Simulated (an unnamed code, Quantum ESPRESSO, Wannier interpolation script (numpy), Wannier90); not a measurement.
## Co: Hall response at cheaper and tighter settings

Cheaper and tighter settings are run for Co. Which results move, and what do they cost?

Program: the unnamed code. Level of theory: PBE, plane waves, spinors with spin–orbit coupling; Wannier interpolation. Results are calculated unless marked as measured.

**What experiment says.** Anomalous Hall conductivity: 480 S/cm (counted along the magnetisation); hexagonal cobalt, as quoted in X. Wang, D. Vanderbilt, J. R. Yates and I. Souza, arXiv:0708.0858 (2007), Table II.

This is a report of a sequence of runs, with most program output left out.

### 1. The starting structure

The structure is hexagonal, space group P6_3/mmc (No. 194). Conventional cell: a = 2.507 Å, b = 2.507 Å, c = 4.070 Å, α = 90.00°, β = 90.00°, γ = 120.00°. Nearest to Co lie 12 Co at 2.50 to 2.51 Å.

The cell is taken from the Crystallography Open Database. 

### 2. The state with spin–orbit coupling, the unnamed code

Without spin–orbit coupling the anomalous Hall conductivity of a collinear magnet vanishes, so the run uses two-component states. It also sets the energy scale for the windows of the Wannier step. With the coupling on, the direction of the moments lowers the symmetry and decides which components may be finite. A path through the zone is solved too, as a test for the model.

Starting order: parallel moments, majority spin along (0.00, 0.00, 1.00).

input.yaml

```yaml
crystal:
  lattice:
    - [2.5074, 0.0, 0.0]
    - [-1.2537, 2.1714720974, 0.0]
    - [0.0, 0.0, 4.0699]
  atoms:
    - { symbol: Co, position: [0.3333333333, 0.6666666667, 0.25], spin: 1.8, spin_axis: [0.0, 0.0, 1.0] }
    - { symbol: Co, position: [0.6666666667, 0.3333333333, 0.75], spin: 1.8, spin_axis: [0.0, 0.0, 1.0] }
kpoints:
  mp_grid: { grid: [8, 8, 4] }
  band_path:
    path:
      - [0.0, 0.0, 0.0]
      - [0.5, 0.0, 0.0]
      - [0.3333333333, 0.3333333333, 0.0]
      - [0.0, 0.0, 0.0]
      - [0.0, 0.0, 0.5]
      - [0.5, 0.0, 0.5]
    npoints: 15
scf:
  occupations: { method: fermi_dirac, width: 0.05 }
  n_extra_bands: 20
  max_iter: 120
hamiltonian:
  xc: pbe
  pseudopotentials: { kind: nc_fr }
magnetization:
  noncollinear: true
  spin_orbit: true
basis:
  ecutwfc: 910.0
output:
  write_bands: true
  eigenvalues: true
checkpoint:
  write: ck
```

On the command line:

```sh
dft run input.yaml --threads 16 --pin off --max-ram 30720MiB --backend cpu --events-out ev --progress --plain --runs-dir out
```

Wall time 9 s (16 threads of Arm Neoverse N1, shared host); peak memory 0.97 GiB.

This step gave:

* Fermi energy: 18.77 eV
* magnetization: 3.241 μB

The run ends ferromagnetic, in the typed pattern.

The cutoff lies under the one recommended for these potentials, to save time; total energies need not be converged at it.

### 3. Overlaps and projections

The dense sums are done on a tight-binding model made from this coarse mesh. The frozen window covers the Fermi energy, where the model has to be best; the outer window reaches high to give the trial orbitals states to project on.

Trial orbitals: Co 4s, Co 4p and Co 3d (36 spinor functions). The windows are counted from the Fermi energy of the run before: outer to 48.0 eV above it, frozen to 2.0 eV.

input.yaml, the sections that differ from step 2:

```yaml
kpoints:
  mp_grid: { grid: [8, 8, 4] }
checkpoint:
  read: ck
  post_process_only: true
output:
  wannier:
    kmesh: [5, 5, 3]
    projections:
      - { species: Co, l: s, shell: 4 }
      - { species: Co, l: p, shell: 4 }
      - { species: Co, l: d, shell: 3 }
    seedname: w
    disentanglement: { window: [9.63, 66.77], frozen_window: [9.63, 20.77] }
# crystal, scf, hamiltonian, magnetization, basis: as in step 2
```

It took 54 s on 16 threads; peak memory 2.2 GiB; 13 min of CPU time.

The run wrote the overlaps, projections and energies for the next step.

### 4. Sums over the zone

The Berry curvature peaks sharply where spin–orbit coupling splits states near the Fermi energy, so the sum is repeated on finer meshes, and a temperature smooths the occupation step.

A script picks the subspace from the projections, lowers the spread by a short descent, and takes spin and orbital operators from the orthonormalised projections. Pairs of states closer than 0.02 eV are damped in the spin and orbital sums (the key broadening serves the optics alone). Meshes are rounded to multiples of the Wannier mesh, and the results are averaged over the point group, which imposes its zeros and equalities. The tops of the windows are set anew from the energies on the Wannier mesh. The key l_leaves_out drops the listed p shells from the orbital operator. Vectors are given as (σ_yz, σ_zx, σ_xy). The axis is that of the majority spin, which the programs print as a positive magnetization (up less down electrons); the magnetic moment of electrons points against their spin, so papers that count along it give the other sign.

berry.in

```
seed = w
model = projections
fermi_energy = 18.76680
temperature = 300
threads = 16
electrons = 18
moments = -0.000 0.000 1.640  -0.000 -0.000 1.640
meshes = 45 45 27  95 95 57  140 140 84
reduce_mesh = true
outer_window = 9.63 66.23
frozen_window = 9.63 20.77
subspace_iterations = 15
spread_steps = 150
start = atomic
l_leaves_out = 3 4  # p shells of the metals
broadening = 0.1
plane = -0.0 -0.5 -0.5  0 1 0  0 0 1
plane_points = 61
node_window = 0.2
node_mesh = 14
tight_binding_limit = true
bands_file = bands.tsv
path = 0 0 0  0.5 -0 0  0.33333333 0.33333333 0  0 0 0  0 0 0.5  0.5 -0 0.5
check_window = 1.5
```

On the command line:

```sh
python berry.py berry.in
```

It took 2.5 min on 16 threads; peak memory 0.43 GiB; 23 min of CPU time.

Counting electrons on the dense mesh moves the Fermi energy by -23 meV from the typed one; the mesh and smearing of the self-consistent run and the miss of the model all enter. All sums of the script use the moved value.

The model follows the run's bands within 1.5 eV of the Fermi energy to 23 meV r.m.s. and 283 meV at worst, inside the 50 and 400 meV that were set as limits.

On the meshes from coarse to fine the Hall conductivity along the spin axis at 300 K reads -479, -295 and -352 S/cm. The last step changes it by about 16 %, so the sum is not converged.

On the meshes from coarse to fine the spin Hall component z:xy at 300 K reads -96, -30 and -34 (hbar/e) S/cm. The last step changes it by about 12 %, so the sum is not converged.

T = 300 K, mesh [140, 140, 84]. The anomalous Hall conductivity, xy by shift of the Fermi energy, zero at the neutral filling:

```tsv
shift of the Fermi energy (eV)	anomalous Hall conductivity, xy (S/cm)
-1.50	171
-1.40	383
-1.35	213
-1.25	-887
-1.20	-1340
-1.10	-1230
-1.00	-987
-0.95	-1040
-0.85	-2097
-0.75	-1584
-0.70	-1103
-0.60	-1140
-0.55	-1077
-0.45	-791
-0.35	-646
-0.30	-580
-0.20	-535
-0.10	-372
-0.05	-326
0.00	-352
0.05	-427
0.10	-488
0.20	-485
0.30	-401
0.35	-318
0.45	-149
0.55	-1.7
0.60	41.2
0.70	140
0.75	237
0.85	164
0.95	81.2
1.00	423
1.10	1090
1.20	1175
1.25	1474
1.35	936
1.40	576
1.50	323
```

T = 300 K, mesh [140, 140, 84]. Spin Hall conductivity, z:xy against shift of the Fermi energy, zero at the neutral filling:

```tsv
shift of the Fermi energy (eV)	spin Hall conductivity, z:xy ((hbar/e) S/cm)
-1.50	-48.7
-1.35	66.5
-1.20	2.7
-1.05	-422
-0.95	-155
-0.80	747
-0.65	157
-0.50	-82.1
-0.35	-87.9
-0.20	-152
-0.05	-47.6
0.00	-33.9
0.05	-45.4
0.20	-44.7
0.35	16.9
0.50	90.7
0.65	162
0.80	249
0.95	163
1.05	442
1.20	728
1.35	467
1.50	192
```

### 5. Self-consistent run, the unnamed code

The chain is run anew with the cutoff, the self-consistent mesh, the Wannier mesh and the top of the frozen window raised together, so their effects aren't told apart.

Starting order: parallel moments, majority spin along (0.00, 0.00, 1.00).

input.yaml, the sections that differ from step 3:

```yaml
kpoints:
  mp_grid: { grid: [10, 10, 5] }
  band_path:
    path:
      - [0.0, 0.0, 0.0]
      - [0.5, 0.0, 0.0]
      - [0.3333333333, 0.3333333333, 0.0]
      - [0.0, 0.0, 0.0]
      - [0.0, 0.0, 0.5]
      - [0.5, 0.0, 0.5]
    npoints: 15
basis:
  ecutwfc: 1040.0
output:
  write_bands: true
  eigenvalues: true
checkpoint:
  write: ck
# crystal, scf, hamiltonian, magnetization: as in step 3
```

On the command line:

```sh
dft run input.yaml --threads 16 --pin off --max-ram 30720MiB --backend cpu --events-out ev --progress --plain --runs-dir out
```

Elapsed: 12 s, on 16 threads; peak memory 1.2 GiB; 2.9 min of CPU time.

This step gave:

```
Fermi energy  : 18.73 eV
magnetization : 3.378 μB
```

The run ends ferromagnetic, in the typed pattern.

Against the run before, the free energy moves by -837 meV an atom.

### 6. Wannier functions

The Wannier step is made anew for this run.

Trial orbitals: Co 4s, Co 4p and Co 3d (36 spinor functions). The windows are counted from the Fermi energy of the run before: outer to 48.0 eV above it, frozen to 3.0 eV.

input.yaml, the sections that differ from step 5:

```yaml
kpoints:
  mp_grid: { grid: [10, 10, 5] }
checkpoint:
  read: ck
  post_process_only: true
output:
  wannier:
    kmesh: [6, 6, 4]
    projections:
      - { species: Co, l: s, shell: 4 }
      - { species: Co, l: p, shell: 4 }
      - { species: Co, l: d, shell: 3 }
    seedname: w
    disentanglement:
      window: [9.63, 66.73]
      frozen_window: [9.63, 21.73]
      conv_tol: 1.0e-07
      mix: 1.0
    minimise: true
    conv_tol: 1.0e-05
    max_iter: 1500
    write_tb: true
    ahc: { kmesh: [18, 18, 12], sigma_tolerance_s_per_cm: 50.0 }
# crystal, scf, hamiltonian, magnetization, basis: as in step 5
```

Run time: 2.4 min. Hardware: 16 threads; peak memory 3.1 GiB.

Read from the output:

- gauge-invariant spread: 19.86 Å²
- total spread: 25.53 Å²
- line searches of the spread: 83
- subspace iterations: 229
- mean miss of frozen states between mesh points: 0.005647 eV

The run warns that some states missed the solver's threshold; the test on the path below shows whether that reached the model.

### 7. Interpolation on dense meshes

The script again builds its own model from the overlaps and sums it.

berry.in

```
seed = w
model = projections
fermi_energy = 18.72744
temperature = 300
threads = 16
electrons = 18
moments = -0.000 -0.000 1.706  -0.000 -0.000 1.706
meshes = 42 42 28  90 90 60  132 132 88
reduce_mesh = true
outer_window = 9.63 65.94
frozen_window = 9.63 21.73
subspace_iterations = 15
spread_steps = 150
start = atomic
l_leaves_out = 3 4  # p shells of the metals
broadening = 0.05
plane = -0.5 -0.0 -0.5  1 0 0  0 0 1
plane_points = 61
node_window = 0.2
node_mesh = 14
tight_binding_limit = true
bands_file = bands.tsv
path = 0 0 0  0.5 -0 0  0.33333333 0.33333333 0  0 0 0  0 0 0.5  0.5 -0 0.5
check_window = 1.5
```

On the command line:

```sh
python berry.py berry.in
```

The job ended after 2.8 min (16 threads; peak memory 0.77 GiB).

The model follows the run's bands within 1.5 eV of the Fermi energy to 5.5 meV r.m.s. and 50 meV at worst, inside the 50 and 400 meV that were set as limits.

On the meshes from coarse to fine the Hall conductivity along the spin axis at 300 K reads -478, -551 and -469 S/cm. The last step changes it by about 17 %, so the sum is not converged.

On the meshes from coarse to fine the spin Hall component z:xy at 300 K reads -123, -111 and -114 (hbar/e) S/cm. The last step changes it by about 3 %, so at the Fermi energy the sum has settled for this model.

### 8. The state with spin–orbit coupling, the unnamed code

Starting order: parallel moments, majority spin along (0.00, 0.00, 1.00).

input.yaml, the sections that differ from step 6:

```yaml
kpoints:
  mp_grid: { grid: [12, 12, 7] }
  band_path:
    path:
      - [0.0, 0.0, 0.0]
      - [0.5, 0.0, 0.0]
      - [0.3333333333, 0.3333333333, 0.0]
      - [0.0, 0.0, 0.0]
      - [0.0, 0.0, 0.5]
      - [0.5, 0.0, 0.5]
    npoints: 15
basis:
  ecutwfc: 1310.0
output:
  write_bands: true
  eigenvalues: true
checkpoint:
  write: ck
# crystal, scf, hamiltonian, magnetization: as in step 6
```

On the command line:

```sh
dft run input.yaml --threads 16 --pin off --max-ram 30720MiB --backend cpu --events-out ev --progress --plain --runs-dir out
```

Run time: 22 s. Hardware: 16 threads; peak memory 1.8 GiB.

This step gave:

```yaml
fermi_energy: 18.74 eV
magnetization: 3.316 μB
```

The run ends ferromagnetic, in the typed pattern.

Against the run before, the free energy moves by -119 meV an atom.

### 9. The Wannier set

Trial orbitals: Co 4s, Co 4p and Co 3d (36 spinor functions). The windows are counted from the Fermi energy of the run before: outer to 48.0 eV above it, frozen to 4.0 eV.

input.yaml, the sections that differ from step 8:

```yaml
kpoints:
  mp_grid: { grid: [12, 12, 7] }
checkpoint:
  read: ck
  post_process_only: true
output:
  wannier:
    kmesh: [8, 8, 4]
    projections:
      - { species: Co, l: s, shell: 4 }
      - { species: Co, l: p, shell: 4 }
      - { species: Co, l: d, shell: 3 }
    seedname: w
    disentanglement:
      window: [9.63, 66.74]
      frozen_window: [9.63, 22.74]
      conv_tol: 1.0e-07
      mix: 1.0
    minimise: true
    conv_tol: 1.0e-05
    max_iter: 1500
    write_tb: true
    ahc: { kmesh: [24, 24, 12], sigma_tolerance_s_per_cm: 10.0 }
# crystal, scf, hamiltonian, magnetization, basis: as in step 8
```

Run time: 3.1 min. Hardware: 16 threads; peak memory 3.5 GiB; 41 min of CPU time.

Numbers from this step:

```
gauge-invariant spread                         : 19.96 Å²
total spread                                   : 24.12 Å²
line searches of the spread                    : 53
subspace iterations                            : 100
mean miss of frozen states between mesh points : 0.003176 eV
```

### 10. Interpolation on dense meshes

berry.in

```
seed = w
model = projections
fermi_energy = 18.74154
temperature = 300
threads = 16
electrons = 18
moments = -0.000 -0.000 1.677  -0.000 0.000 1.677
meshes = 48 48 24  96 96 48  144 144 72
reduce_mesh = true
outer_window = 9.63 65.91
frozen_window = 9.63 22.74
subspace_iterations = 15
spread_steps = 150
start = atomic
broadening = 0.1
plane = -0.5 -0.0 -0.5  1 0 0  0 0 1
plane_points = 61
node_window = 0.2
node_mesh = 14
tight_binding_limit = true
bands_file = bands.tsv
path = 0 0 0  0.5 -0 0  0.33333333 0.33333333 0  0 0 0  0 0 0.5  0.5 -0 0.5
check_window = 1.5
```

On the command line:

```sh
python berry.py berry.in
```

The job ended after 4.5 min (16 threads; peak memory 1.3 GiB; 25 min of CPU time).

The model follows the run's bands within 1.5 eV of the Fermi energy to 3.8 meV r.m.s. and 49 meV at worst, inside the 50 and 400 meV that were set as limits.

On the meshes from coarse to fine the Hall conductivity along the spin axis at 300 K reads -451, -490 and -481 S/cm. The last step changes it by about 2 %, so at the Fermi energy the sum has settled for this model.

On the meshes from coarse to fine the spin Hall component z:xy at 300 K reads -104, -114 and -112 (hbar/e) S/cm. The last step changes it by about 2 %, so at the Fermi energy the sum has settled for this model.

### 11. The runs together

```tsv
run	Hall conductivity along the spin axis (S/cm)	spin Hall conductivity ((hbar/e) S/cm)	miss along the path near the Fermi energy, r.m.s. (eV)	core-minutes
910 eV, SCF 8×8×4, Wannier 5×5×3	-352	-34	0.0225	56
1040 eV, SCF 10×10×5, Wannier 6×6×4	-469	-114	0.00548	86
1310 eV, SCF 12×12×7, Wannier 8×8×4	-481	-112	0.00376	127
```

The runs together. Table of anomalous Hall conductivity by shift of the Fermi energy, zero at the neutral filling:

```tsv
shift of the Fermi energy (eV)	910 eV, SCF 8×8×4, Wannier 5×5×3 (S/cm)	1040 eV, SCF 10×10×5, Wannier 6×6×4 (S/cm)	1310 eV, SCF 12×12×7, Wannier 8×8×4 (S/cm)
-1.50	171	75	84.9
-1.35	213	128	255
-1.20	-1340	-1455	-1388
-1.05	-1184	-1414	-1347
-0.95	-1040	-1424	-1175
-0.80	-1957	-2134	-1999
-0.65	-1075	-930	-869
-0.50	-905	-1048	-926
-0.35	-646	-598	-543
-0.20	-535	-1145	-548
-0.05	-326	-480	-472
0.00	-352	-469	-481
0.05	-427	-452	-485
0.20	-485	-521	-535
0.35	-318	-384	-358
0.50	-67.9	-94.7	-56.8
0.65	90.7	132	124
0.80	238	234	229
0.95	81.2	1.3	17.1
1.05	902	476	604
1.20	1175	1186	1144
1.35	936	1082	1037
1.50	323	367	357
```

### 12. What came out

```yaml
hall_conductivity_along_the_spin_axis_910_ev_scf_8x8x4_wannier_5x5x3: -352 S/cm, in doubt
hall_conductivity_along_the_spin_axis_1040_ev_scf_10x10x5_wannier_6x6x4: -469 S/cm, in doubt
hall_conductivity_along_the_spin_axis_1310_ev_scf_12x12x7_wannier_8x8x4: -481 S/cm
```

In words: From the first to the last of the runs compared the Hall conductivity along the spin axis goes from -352 to -481 S/cm, at 2.3 times the cost; the last two runs differ by about 12, less than the last mesh step of their own sums (82), so at the Fermi energy no effect of these settings is shown. In doubt for 910 eV, SCF 8×8×4, Wannier 5×5×3: the Hall value (not converged in the mesh) and the spin Hall value (not converged in the mesh; on the coarsest mesh the averaging over the point group removed a part that isn't small against it). In doubt for 1040 eV, SCF 10×10×5, Wannier 6×6×4: the Hall value (not converged in the mesh) and the spin Hall value (on the coarsest mesh the averaging over the point group removed a part that isn't small against it). The key l_leaves_out is set in some of the runs alone, so the orbital Hall values in their logs rest on different operators. The spin Hall value goes -34? → -114? → -112 (? marks a value in doubt). Some of the Wannier steps also ran the program's own minimisation, which adds to their cost and isn't used in the sums. The net moment goes 3.24 → 3.38 → 3.32 μB, and the miss along the path 23 → 5.5 → 3.8 meV. Only the intrinsic part is computed; wherever there are carriers, scattering adds side-jump and skew parts of either sign. The typed magnetic state was kept.

Computed beside measured (counted along the magnetisation):

```tsv
run	computed (S/cm)	measured	ratio
910 eV, SCF 8×8×4, Wannier 5×5×3	352	480	0.73
1040 eV, SCF 10×10×5, Wannier 6×6×4	469	480	0.98
1310 eV, SCF 12×12×7, Wannier 8×8×4	481	480	1.00
```

**Verdict.** The last run gives 1.00 of the measured value, fair agreement. The cited paper computes 477 S/cm itself, close to the value here, so the miss is not peculiar to this run. Measured values hold side-jump and skew-scattering parts, disorder and temperature, and differ between samples; the intrinsic part is sensitive to where the functional puts states near the Fermi energy.

[Logs and program files are shortened in this print: banners, set-up blocks, solver, clock and traceback lines can be left out without a mark of their own.]

[Logs are printed without paths, hosts, clocks, repeated set-up lines and the standing remarks that a program may print on its own settings, such as how far it seeks lower states.]

[Hosts, paths, dates, database ids (printed as entryN), source tags and the programs' standing remarks are cut or masked in the printed files.]

[Where a cell is said to come from a database of computed structures, the database is the Materials Project.]

[Lattice constants of own cells that a recipe calls measured were typed without a cited source.]

[This study's Quantum ESPRESSO runs used version 7.5.]
